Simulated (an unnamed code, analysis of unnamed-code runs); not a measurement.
## Migration in NbPO5 (P4/nmm): V_O hop (2.5 Å), charge +2

The cell holds 111 atoms: 16 Nb, 16 P and 79 O. Its edges and angles: a = 15.254 Å, b = 15.254 Å, c = 9.119 Å, α = 53.3°, β = 53.3°, γ = 73.4°. It derives from NbPO5 (space group P4/nmm). Nearest the centre at fractional (0.674, 0.577, 0.248): O103 at 1.44 Å, P91 at 1.91 Å, O107 at 2.24 Å, O101 at 2.31 Å, O69 at 2.86 Å, Nb57 at 2.91 Å, O100 at 2.92 Å, O66 at 2.94 Å. The cell carries charge +2.

* method: plane-wave PAW DFT, PBEsol; relaxation of all atoms of a defect supercell at fixed charge in a uniform background (and 1 further level or step)
* program: unnamed code
* settings of one run: cutoff 420 eV, 1×1×1 k-mesh, hop length ideal 2.48135 Å, PAW set soft 2
* cost: 3 runs, 65 s in all on 1 × NVIDIA GB200 with 32 threads of Arm Neoverse V2, shared host (the runs of this entry)
* notes: The cell carries charge +2 in a uniform background. One k-point samples the zone, so gaps and level spacings can miss the band edges. Limits: one k-point off the zone centre stands for the whole zone.
* barrier forward: 2.53 eV
* barrier backward: 2.53 eV
* end less start: 0.00 eV
* hop length: 2.88 Å
* band iterations, as the log counts them: 21

The top of the band lies 2.53 eV above the start and 2.53 eV above the end, which are alike in energy and neighbours. With an assumed prefactor of 1e13 per second it gives one hop a second along this one path at about 980 K; whether such hops link up through the crystal wasn't checked.

[Hosts, paths, dates, database ids (printed as entryN), source tags and the programs' standing remarks are cut or masked in the printed files.]
